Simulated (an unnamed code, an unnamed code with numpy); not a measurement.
# Band extrema and thermoelectric coefficients of GaAs, part 2 of 2

Wanted: the gap, valleys, effective masses and constant-relaxation-time transport of GaAs.

unnamed code; DFT r2SCAN, scalar-relativistic, plane waves, PAW; PAW set soft_1.

So far, gap on the ground-state mesh (eV): step 2 (a first look on a coarse mesh) 1.02; step 3 (relaxing cell and atoms, k-mesh 8×8×8, smearing width 0.02 eV) 0.970. The relaxed cell has a = 5.665 Å (conventional setting).

## 6. Search between mesh points

An extremum need not lie on a mesh point. Small steps around each candidate give slope and curvature, and a Newton step moves towards the true extremum.

input.yaml reads:

```yaml
crystal:
  lattice:
    - [0.0, 2.8326377943, 2.8326377943]
    - [2.8326377943, 0.0, 2.8326377943]
    - [2.8326377943, 2.8326377943, 0.0]
  atoms:
    - { symbol: Ga, position: [0.0, 0.0, 0.0] }
    - { symbol: As, position: [0.25, 0.25, 0.25] }
kpoints:
  mp_grid: { grid: [8, 8, 8] }
hamiltonian:
  xc: r2scan
  pseudopotentials: { kind: paw, paw: { folder: soft_1 } }
scf:
  occupations: { method: gaussian, width: 0.01 }
  n_extra_bands: 8
output:
  eigenvalues: true
  eigenstates:
    kpoints:
      - [0.0, 0.444444444, 0.444444444]
      - [0.0, 0.468500706, 0.468500706]
      - [0.024056261, 0.444444444, 0.468500706]
      - [0.024056261, 0.468500706, 0.444444444]
      - [0.017010345, 0.46145479, 0.478465135]
      - [-0.017010345, 0.46145479, 0.444444444]
      - [0.017010345, 0.478465135, 0.46145479]
      - [-0.017010345, 0.444444444, 0.46145479]
      - [0.034020691, 0.46145479, 0.46145479]
      - [0.0, 0.427434099, 0.46145479]
      - [0.0, 0.420388183, 0.420388183]
      - [-0.024056261, 0.444444444, 0.420388183]
      - [-0.024056261, 0.420388183, 0.444444444]
      - [-0.017010345, 0.427434099, 0.410423754]
      - [0.017010345, 0.427434099, 0.444444444]
      - [-0.017010345, 0.410423754, 0.427434099]
      - [0.017010345, 0.444444444, 0.427434099]
      - [-0.034020691, 0.427434099, 0.427434099]
      - [0.0, 0.46145479, 0.427434099]
checkpoint:
  read: start.run
  write: ck
  compress: false
  write_wavefunctions: false
  write_every: 100000
```

Run with:

```bash
dft run input.yaml --threads 4 --pin off --max-ram 9216MiB --backend cpu --events-out ev --progress --plain --runs-dir out
```

Numbers of over 12 decimals in the logs are rounded to 6 here.

What it wrote:

```text
[...]
Crystal: 2 atoms, lattice volume = 45.457 Å³
Basis set: ecut = 500 eV, 1139 PW (Γ), exchange–correlation on 120×120×120 points (64 copies of the dense FFT grid, shifted against one another)
Bands: 22, of which v1, the nominal top of the filled ones, is band 14 counted from 1 (13 counted from 0)
Symmetry: 24 space group operations
[...]
k-points: 29 of 512 (time reversal used)
[...]
SCF iter   2: F=-8655.770116 eV  HF=-8655.770116 eV  |F-HF|=3.64e-11  |Δ(HF+E_count)|=   2.01e-8  Δρ=2.16e-7  dr2=3.41e-11  dr2_τ=1.99e-12  ethr=1.00e-12  ⟨swp⟩=4.9  Hψ=2231  notcnv=0
SCF 1 converged in 2 iterations: F = -8655.770116 eV  dr2 = 3.41e-11
[...]
SCF converged after 2 iterations
Free energy (F): -8655.770116 eV
[...]
Internal energy: -8655.770116 eV  (E = F + TS)
E sigma→0 (E₀):  -8655.770116 eV
Fermi energy:    8.079517 eV
[...]
--- Band table (eV; the first three rows and the last of 29) ---
  k-point 0: bands = [... 10 lower, -5.5645, 7.5945, 7.5945, 7.5945, 8.5644, 11.6459, 11.6459, 11.6459, ... 4 higher]
  k-point 1: bands = [... 10 lower, -5.3735, 5.6878, 7.3546, 7.3546, 9.5535, 12.0043, 12.0043, 12.1603, ... 4 higher]
  k-point 2: bands = [... 10 lower, -4.8423, 3.4219, 6.9004, 6.9004, 9.4112, 12.5443, 12.5443, 14.0294, ... 4 higher]
  k-point 28: bands = [... 10 lower, -2.9085, 0.8395, 3.9840, 4.1918, 12.6010, 12.6619, 13.4952, 14.0880, ... 4 higher]
```

The job ended after 3.7 s (4 threads of AMD EPYC (Zen 3), shared host; peak memory 0.47 GiB; 11 s of CPU time).

## 7. Locating the extrema

input.yaml, the sections that differ from step 6:

```yaml
output:
  eigenvalues: true
  eigenstates:
    kpoints:
      - [0.0, 0.425225058, 0.425225058]
      - [0.0, 0.433243812, 0.433243812]
      - [0.008018754, 0.425225058, 0.433243812]
      - [0.008018754, 0.433243812, 0.425225058]
      - [0.005670115, 0.430895173, 0.436565289]
      - [-0.005670115, 0.430895173, 0.425225058]
      - [0.005670115, 0.436565289, 0.430895173]
      - [-0.005670115, 0.425225058, 0.430895173]
      - [0.01134023, 0.430895173, 0.430895173]
      - [0.0, 0.419554943, 0.430895173]
      - [0.0, 0.417206304, 0.417206304]
      - [-0.008018754, 0.425225058, 0.417206304]
      - [-0.008018754, 0.417206304, 0.425225058]
      - [-0.005670115, 0.419554943, 0.413884828]
      - [0.005670115, 0.419554943, 0.425225058]
      - [-0.005670115, 0.413884828, 0.419554943]
      - [0.005670115, 0.425225058, 0.419554943]
      - [-0.01134023, 0.419554943, 0.419554943]
      - [0.0, 0.430895173, 0.419554943]
# crystal, kpoints, hamiltonian, scf, checkpoint: as in step 6
```

What it wrote:

```text
[...]
Crystal: 2 atoms, lattice volume = 45.457 Å³
Basis set: ecut = 500 eV, 1139 PW (Γ), exchange–correlation on 120×120×120 points (64 copies of the dense FFT grid, shifted against one another)
Bands: 22, of which v1, the nominal top of the filled ones, is band 14 counted from 1 (13 counted from 0)
Symmetry: 24 space group operations
[...]
k-points: 29 of 512 (time reversal used)
[...]
--- Band table (eV; the first three rows and the last of 29) ---
  k-point 0: bands = [... 10 lower, -5.5645, 7.5945, 7.5945, 7.5945, 8.5644, 11.6459, 11.6459, 11.6459, ... 4 higher]
  k-point 1: bands = [... 10 lower, -5.3735, 5.6878, 7.3546, 7.3546, 9.5535, 12.0043, 12.0043, 12.1603, ... 4 higher]
  k-point 2: bands = [... 10 lower, -4.8423, 3.4219, 6.9004, 6.9004, 9.4112, 12.5443, 12.5443, 14.0294, ... 4 higher]
  k-point 28: bands = [... 10 lower, -2.9085, 0.8395, 3.9840, 4.1918, 12.6010, 12.6619, 13.4952, 14.0880, ... 4 higher]
[key lines of the parts left out:]
SCF converged after 2 iterations
Free energy (F): -8655.770116 eV
Fermi energy:    8.079517 eV
```

The job ended after 3.6 s (4 threads; peak memory 0.47 GiB).

## 8. Curvature at the band edges

The curvature is taken from levels at small steps around each extremum, in 13 directions and at two step lengths.

input.yaml, the sections that differ from step 7:

```yaml
output:
  eigenvalues: true
  eigenstates:
    kpoints:
      - [0.0, 0.0, 0.0]
      - [0.0, 0.003606626, 0.003606626]
      - [0.003606626, 0.0, 0.003606626]
      - [0.003606626, 0.003606626, 0.0]
      - [0.00255027, 0.00255027, 0.00510054]
      - [-0.00255027, 0.00255027, 0.0]
      - [0.00255027, 0.00510054, 0.00255027]
      - [-0.00255027, 0.0, 0.00255027]
      [... 204 more points cut here ...]
# crystal, kpoints, hamiltonian, scf, checkpoint: as in step 7
```

What it wrote:

```text
[...]
Crystal: 2 atoms, lattice volume = 45.457 Å³
Basis set: ecut = 500 eV, 1139 PW (Γ), exchange–correlation on 120×120×120 points (64 copies of the dense FFT grid, shifted against one another)
Bands: 22, of which v1, the nominal top of the filled ones, is band 14 counted from 1 (13 counted from 0)
Symmetry: 24 space group operations
[...]
k-points: 29 of 512 (time reversal used)
[...]
SCF iter   2: F=-8655.770116 eV  HF=-8655.770116 eV  |F-HF|=3.64e-11  |Δ(HF+E_count)|=   2.01e-8  Δρ=2.16e-7  dr2=3.41e-11  dr2_τ=1.99e-12  ethr=1.00e-12  ⟨swp⟩=4.9  Hψ=2231  notcnv=0
SCF 1 converged in 2 iterations: F = -8655.770116 eV  dr2 = 3.41e-11
[...]
SCF converged after 2 iterations
Free energy (F): -8655.770116 eV
[...]
Internal energy: -8655.770116 eV  (E = F + TS)
E sigma→0 (E₀):  -8655.770116 eV
Fermi energy:    8.079517 eV
[...]
--- Band table (eV; the first three rows and the last of 29) ---
  k-point 0: bands = [... 10 lower, -5.5645, 7.5945, 7.5945, 7.5945, 8.5644, 11.6459, 11.6459, 11.6459, ... 4 higher]
  k-point 1: bands = [... 10 lower, -5.3735, 5.6878, 7.3546, 7.3546, 9.5535, 12.0043, 12.0043, 12.1603, ... 4 higher]
  k-point 2: bands = [... 10 lower, -4.8423, 3.4219, 6.9004, 6.9004, 9.4112, 12.5443, 12.5443, 14.0294, ... 4 higher]
  k-point 28: bands = [... 10 lower, -2.9085, 0.8395, 3.9840, 4.1918, 12.6010, 12.6619, 13.4952, 14.0880, ... 4 higher]
```

Run time: 12 s. Hardware: 4 threads; peak memory 0.51 GiB.

Numbers from this step:

```yaml
gap: 0.9699 eV
least_direct_gap_at_the_extrema: 0.9699 eV
```

Principal masses from central differences at 0.008 and 0.03 1/Å; none where several bands meet, where no mass tensor could be fitted or where the gap at the point is too small for a parabola. Band extrema:

| band | point | k1 | k2 | k3 | valleys in the zone | degeneracy | E - E_VBM (eV) | direct gap there (eV) | m1 (m_e) | m2 (m_e) | m3 (m_e) | DOS mass of one valley (m_e) | conductivity mass (m_e) | non-parabolicity (1/eV) |
| --- | --- | --- | --- | --- | --- | --- | --- | --- | --- | --- | --- | --- | --- | --- |
| conduction | Γ | 0 | 0 | 0 | 1 | 1 | 0.9699 | 0.9699 | 0.0512 | 0.0512 | 0.0512 | 0.0512 | 0.0512 | 1.1 |
| conduction | L | 0 | 0 | -0.5 | 4 | 1 | 1.359 | 2.534 | 0.109 | 0.109 | 1.72 | 0.274 | 0.159 | 0.31 |
| conduction | Γ-X 0.85 | 0 | 0.4245 | 0.4245 | 6 | 1 | 1.717 | 4.371 | 0.215 | 0.215 | 1.01 | 0.36 | 0.291 | - |
| valence | Γ | 0 | 0 | 0 | 1 | 3 | 0 | 0.9699 | - | - | - | - | - | - |

Cartesian directions of the cell. Directional masses, by row:

| band | point | branch from the edge | offset from the edge (eV) | m along 100 (m_e) | m along 010 (m_e) | m along 001 (m_e) | m along 110 (m_e) | m along 101 (m_e) | m along 011 (m_e) | m along 111 (m_e) |
| --- | --- | --- | --- | --- | --- | --- | --- | --- | --- | --- |
| conduction | Γ | 1 | 0 | 0.0511 | 0.0511 | 0.0511 | 0.0512 | 0.0512 | 0.0512 | 0.0512 |
| conduction | L | 1 | 0 | 0.159 | 0.159 | 0.159 | 0.291 | 0.109 | 0.109 | 0.122 |
| conduction | Γ-X 0.85 | 1 | 0 | 1.02 | 0.215 | 0.215 | 0.354 | 0.354 | 0.215 | 0.291 |
| valence | Γ | 1 | 0 | 0.341 | 0.341 | 0.341 | 2.34 | 2.34 | 2.34 | 0.794 |
| valence | Γ | 2 | 0 | 0.341 | 0.341 | 0.341 | 0.341 | 0.341 | 0.341 | 0.794 |
| valence | Γ | 3 | 0 | 0.0507 | 0.0507 | 0.0507 | 0.045 | 0.045 | 0.045 | 0.0434 |

The band alignment (eV, zero at the valence-band maximum):

|  | energy (eV) |
| --- | --- |
| conduction Γ | 0.97 |
| conduction L | 1.36 |
| conduction Γ-X 0.85 | 1.72 |
| valence Γ | 0.00 |
| valence Γ | 0.00 |
| valence Γ | 0.00 |

The refined gap is 0.970 eV, within a few meV of the value on the ground-state mesh. The valence top is threefold here, which spin–orbit coupling would split.

## 9. Transport from the interpolated bands

The bands are interpolated by star functions and summed on a fine mesh. With rigid bands and one relaxation time τ, the Seebeck coefficient is free of τ and the conductivities scale with it.

This step: DFT r2SCAN, scalar-relativistic, plane waves, PAW; PAW set soft_1 (unnamed code with numpy post-processing).

Numbers from this step:

```
hole density-of-states mass at 300 K     : 1.09 m_e, all valleys
electron density-of-states mass at 300 K : 0.0606 m_e, all valleys; rough where light
gap used                                 : 0.9699 eV
```

Rigid bands, constant relaxation time; rows that the mesh does not resolve are left out; x, y and z agree. Transport, by row, the first 40 of 43 rows:

| T (K) | doping (cm^-3, + holes) | mu - E_VBM (eV) | S x (uV/K) | sigma/tau x (1/(Ω m s)) | kappa_e/tau x (W/(m K s)) | S² sigma/tau x (W/(m K² s)) | R_H, B along z (cm³/C) | Lorenz number (1e-8 V²/K²) | conductivity mass (m_e) | minority/majority carriers | mean S with tau ~ 1/DOS (uV/K) |
| --- | --- | --- | --- | --- | --- | --- | --- | --- | --- | --- | --- |
| 300 | -1.00e21 | 1.759 | -31.5 | 1.30e20 | 9.55e14 | 1.29e11 | -0.00515 | 2.46 | 0.217 | 8.00e-32 | 15.1 |
| 300 | -3.00e20 | 1.55 | -44.8 | 4.84e19 | 3.41e14 | 9.71e10 | -0.0179 | 2.35 | 0.175 | 8.70e-28 | -21.4 |
| 300 | -1.00e20 | 1.435 | -74.7 | 1.90e19 | 1.39e14 | 1.06e11 | -0.0579 | 2.43 | 0.148 | 2.30e-25 | 22.4 |
| 300 | -3.00e19 | 1.345 | -69 | 7.49e18 | 6.97e13 | 3.57e10 | -0.207 | 3.1 | 0.113 | 2.40e-23 | 50.2 |
| 300 | 1.00e17 | 0.1461 | 734.1 | 7.20e15 | 4.39e10 | 3.88e9 | 77.2 | 2.03 | 0.391 | 5.40e-14 | 659.5 |
| 300 | 1.00e18 | 0.0863 | 535.9 | 7.21e16 | 4.39e11 | 2.07e10 | 7.71 | 2.03 | 0.391 | 5.40e-16 | 461.6 |
| 300 | 3.00e18 | 0.0574 | 441.8 | 2.17e17 | 1.32e12 | 4.24e10 | 2.56 | 2.03 | 0.39 | 5.80e-17 | 368.2 |
| 300 | 1.00e19 | 0.0242 | 340.1 | 7.30e17 | 4.40e12 | 8.45e10 | 0.756 | 2.01 | 0.386 | 4.90e-18 | 268.7 |
| 300 | 3.00e19 | -0.0095 | 250.7 | 2.24e18 | 1.32e13 | 1.41e11 | 0.242 | 1.96 | 0.378 | 4.40e-19 | 186.9 |
| 300 | 1.00e20 | -0.0567 | 157.6 | 7.80e18 | 4.42e13 | 1.94e11 | 0.0665 | 1.89 | 0.361 | 2.10e-20 | 120.5 |
| 300 | 3.00e20 | -0.1266 | 79.5 | 2.38e19 | 1.48e14 | 1.51e11 | 0.02 | 2.07 | 0.355 | 4.70e-22 | 60.6 |
| 300 | 1.00e21 | -0.2835 | 35.6 | 7.04e19 | 5.09e14 | 8.92e10 | 0.00547 | 2.41 | 0.401 | 3.30e-25 | 17.3 |
| 600 | -1.00e21 | 1.742 | -60.8 | 1.26e20 | 1.88e15 | 4.66e11 | -0.00521 | 2.49 | 0.224 | 2.10e-16 | 9.5 |
| 600 | -3.00e20 | 1.537 | -88.7 | 4.70e19 | 6.63e14 | 3.70e11 | -0.0181 | 2.35 | 0.18 | 3.80e-14 | -12.6 |
| 600 | -1.00e20 | 1.409 | -126.8 | 1.84e19 | 2.90e14 | 2.95e11 | -0.059 | 2.63 | 0.153 | 1.30e-12 | 51.4 |
| 600 | -3.00e19 | 1.295 | -130 | 7.03e18 | 1.50e14 | 1.19e11 | -0.215 | 3.56 | 0.12 | 4.10e-11 | 21.2 |
| 600 | -1.00e19 | 1.176 | -118.2 | 3.05e18 | 5.92e13 | 4.26e10 | -0.647 | 3.23 | 0.0924 | 1.20e-9 | -42.9 |
| 600 | -1.00e18 | 0.9752 | -240.9 | 3.82e17 | 5.21e12 | 2.22e10 | -6.38 | 2.27 | 0.0738 | 5.90e-7 | -190.9 |
| 600 | -1.00e17 | 0.8441 | -430.4 | 3.93e16 | 5.08e11 | 7.28e9 | -63.7 | 2.16 | 0.0718 | 7.50e-5 | -381.1 |
| 600 | 1.00e17 | 0.3528 | 815.6 | 7.62e15 | 8.61e10 | 5.07e9 | 64.8 | 1.88 | 0.37 | 7.70e-5 | 717.8 |
| 600 | 1.00e18 | 0.2336 | 618.1 | 7.62e16 | 7.84e11 | 2.91e10 | 6.5 | 1.72 | 0.37 | 7.70e-7 | 566.7 |
| 600 | 3.00e18 | 0.1764 | 523.5 | 2.29e17 | 2.35e12 | 6.27e10 | 2.16 | 1.71 | 0.37 | 8.40e-8 | 472.8 |
| 600 | 1.00e19 | 0.113 | 420 | 7.63e17 | 7.86e12 | 1.35e11 | 0.647 | 1.72 | 0.369 | 7.40e-9 | 370.4 |
| 600 | 3.00e19 | 0.0527 | 326.2 | 2.30e18 | 2.38e13 | 2.44e11 | 0.213 | 1.73 | 0.368 | 7.70e-10 | 279.1 |
| 600 | 1.00e20 | -0.0212 | 225.2 | 7.69e18 | 8.16e13 | 3.90e11 | 0.0621 | 1.77 | 0.366 | 5.50e-11 | 184.9 |
| 600 | 3.00e20 | -0.1104 | 138.8 | 2.28e19 | 2.64e14 | 4.40e11 | 0.0197 | 1.93 | 0.37 | 3.30e-12 | 105 |
| 600 | 1.00e21 | -0.2751 | 71.1 | 6.98e19 | 9.46e14 | 3.53e11 | 0.00544 | 2.26 | 0.404 | 4.10e-14 | 40.2 |
| 900 | -1.00e21 | 1.717 | -91 | 1.22e20 | 2.70e15 | 1.01e12 | -0.00527 | 2.47 | 0.232 | 4.30e-11 | 2.6 |
| 900 | -3.00e20 | 1.51 | -129.9 | 4.49e19 | 9.87e14 | 7.58e11 | -0.0185 | 2.44 | 0.188 | 2.10e-9 | 9.8 |
| 900 | -1.00e20 | 1.367 | -172.6 | 1.74e19 | 4.41e14 | 5.19e11 | -0.0605 | 2.81 | 0.162 | 3.90e-8 | 28.8 |
| 900 | -3.00e19 | 1.232 | -195.7 | 6.41e18 | 2.11e14 | 2.46e11 | -0.222 | 3.66 | 0.132 | 7.50e-7 | -22.5 |
| 900 | -1.00e19 | 1.112 | -214.9 | 2.60e18 | 9.06e13 | 1.20e11 | -0.685 | 3.88 | 0.109 | 1.10e-5 | -84.7 |
| 900 | -3.00e18 | 0.9917 | -271.8 | 8.87e17 | 2.92e13 | 6.55e10 | -2.28 | 3.65 | 0.0953 | 1.70e-4 | -166.3 |
| 900 | -1.00e18 | 0.8954 | -349.2 | 3.11e17 | 1.01e13 | 3.79e10 | -6.8 | 3.59 | 0.0907 | 0.0017 | -250.1 |
| 900 | -1.00e17 | 0.7225 | -478.9 | 3.81e16 | 3.66e12 | 8.74e9 | -54.6 | 10.7 | - | 0.14 | -430.8 |
| 900 | 1.00e17 | 0.569 | 274.6 | 1.38e16 | 7.27e12 | 1.04e9 | -37.7 | 58.3 | - | 0.14 | -560.6 |
| 900 | 1.00e18 | 0.4017 | 652.9 | 7.56e16 | 2.46e12 | 3.22e10 | 5.74 | 3.62 | 0.374 | 0.0019 | 189.1 |
| 900 | 3.00e18 | 0.3164 | 569.3 | 2.25e17 | 3.93e12 | 7.28e10 | 2.01 | 1.94 | 0.376 | 2.10e-4 | 458.1 |
| 900 | 1.00e19 | 0.222 | 467 | 7.48e17 | 1.18e13 | 1.63e11 | 0.606 | 1.75 | 0.377 | 1.80e-5 | 414 |
| 900 | 3.00e19 | 0.1341 | 373 | 2.24e18 | 3.52e13 | 3.12e11 | 0.201 | 1.74 | 0.377 | 2.00e-6 | 325.9 |

Mean of the diagonal. Seebeck coefficient against p-type doping:

| p-type doping (cm^-3) | 300 K (μV/K) | 600 K (μV/K) | 900 K (μV/K) |
| --- | --- | --- | --- |
| 1.0e17 | 734 | 816 | 275 |
| 1.0e18 | 536 | 618 | 653 |
| 3.0e18 | 442 | 524 | 569 |
| 1.0e19 | 340 | 420 | 467 |
| 3.0e19 | 251 | 326 | 373 |
| 1.0e20 | 158 | 225 | 271 |
| 3.0e20 | 79.5 | 139 | 183 |
| 1.0e21 | 35.6 | 71.1 | 103 |

Density of states against energy, zero at the valence-band maximum; read off at these points:

| energy (eV) | density of states (states/eV/cell) |
| --- | --- |
| -1.50 | 1.22 |
| -1.48 | 1.35 |
| -1.40 | 1.31 |
| -1.30 | 1.27 |
| -1.20 | 1.22 |
| -1.10 | 0.957 |
| -1.00 | 0.768 |
| -0.90 | 0.65 |
| -0.80 | 0.605 |
| -0.70 | 0.496 |
| -0.60 | 0.456 |
| -0.50 | 0.345 |
| -0.40 | 0.317 |
| -0.30 | 0.246 |
| -0.20 | 0.209 |
| -0.10 | 0.141 |
| 0.00 | 0.014 |
| 0.10 | 0 |
| 0.20 | 0 |
| 0.30 | 0 |
| 0.40 | 0 |
| 0.50 | 0 |
| 0.60 | 0 |
| 0.70 | 0 |
| 0.80 | 0 |
| 0.90 | 0 |
| 1.00 | 0.001 |
| 1.10 | 0.002 |
| 1.20 | 0.00200 |
| 1.30 | 0.004 |
| 1.40 | 0.0470 |
| 1.50 | 0.067 |
| 1.60 | 0.124 |
| 1.70 | 0.150 |
| 1.80 | 0.291 |
| 1.90 | 0.436 |
| 2.00 | 0.574 |
| 2.10 | 0.725 |
| 2.20 | 0.802 |
| 2.30 | 0.955 |
| 2.40 | 1.13 |

The hot, lightly doped rows show conduction by both carriers. Its onset is set by the gap, which a semilocal level does not get right.

Settings: bands on 18×18×18 points, 1247 star functions (5 a point), sums on 108×108×108; no shift of the gap.

The thermal density-of-states mass of electrons, 0.061 mₑ, differs from 0.051 mₑ from the curvature and the valley count: the sum on the mesh is rough for so light a band.

## 10. What came out

```json
{
  "gap": "0.970 eV, direct",
  "valence-band maximum": "Γ",
  "conduction-band minimum": "Γ",
  "electron masses (mₑ)": "0.0512, 0.0512, 0.0512",
  "hole masses along [100], from the top branch down (mₑ)": "0.341, 0.341, 0.0507",
  "hole masses along [111], from the top branch down (mₑ)": "0.794, 0.794, 0.0434",
  "Seebeck coefficient at 300 K, p-type 1e19 cm⁻³ (x, y, z)": "340, 340, 340 µV/K"
}
```

**Reading.** GaAs has a direct gap of 0.97 eV at this level, from Γ to Γ, with conductivity masses of 0.051 mₑ (from the curvature) for electrons and 0.39 mₑ (thermal average) for holes. The conduction valley is nearly isotropic. It turns non-parabolic quickly (1.1 per eV), so the mass rises with filling. The valence top is 3-fold degenerate, so holes have several branches whose masses depend on direction. Spin–orbit coupling, left out here, would split a branch off, which lowers the hole density of states and the p-type Seebeck coefficient. At 1e20 cm⁻³ and 300 K the power factor over τ is larger for holes, by a factor of 1.8; equal relaxation times are assumed, which favours heavy bands. At low doping and high temperature, carriers excited across this gap cut the Seebeck coefficient and raise the Lorenz number. In a two-band k·p picture mₑ/m* = 1 + E_P/E_g, which gives a Kane energy of 18 eV: the mass scales with the gap, so a level that opens the gap makes the electrons heavier. Between 1e17 and 1e18 cm⁻³ the Seebeck coefficient of holes falls by 198 µV/K, the (k/e) ln 10 = 198 µV/K a decade of a non-degenerate gas. Semilocal functionals usually give gaps that are too small, and light masses that are too light along with them. Spin–orbit coupling is left out, which can shift and split bands of the heavier elements. The PAW files were made for PBE, whichever functional acts on the valence electrons.

Comparison with the measured values:

| quantity | measured | r2SCAN |
| --- | --- | --- |
| lattice constant a (Å) | 5.653 | 5.665 (+0.2 %) |
| band gap (direct gap) (eV) | 1.412 | 0.97 (-0.44 eV) |

Measured values from pmc:9457441 (2022) and arxiv:0805.2212 (2008).

How well it matches: The lattice constant a is off by +0.2 %: good agreement. The band gap is off by -0.44 eV: a clear miss. Local and semilocal functionals usually give gaps below the measured ones. Zero-point and thermal motion shift the measured gap. The grades are ours: good and fair within 0.7 and 1.5 % for the lattice constant a. Zero-point motion and thermal expansion are not in the computed lattice constants.

[Launcher and loader lines and one remark on files are left out of these logs.]

[Logs are printed without paths, hosts, clocks, repeated set-up lines and the standing remarks that a program may print on its own settings, such as how far it seeks lower states.]

[Hosts, paths, dates, database ids (printed as entryN), source tags and the programs' standing remarks are cut or masked in the printed files.]
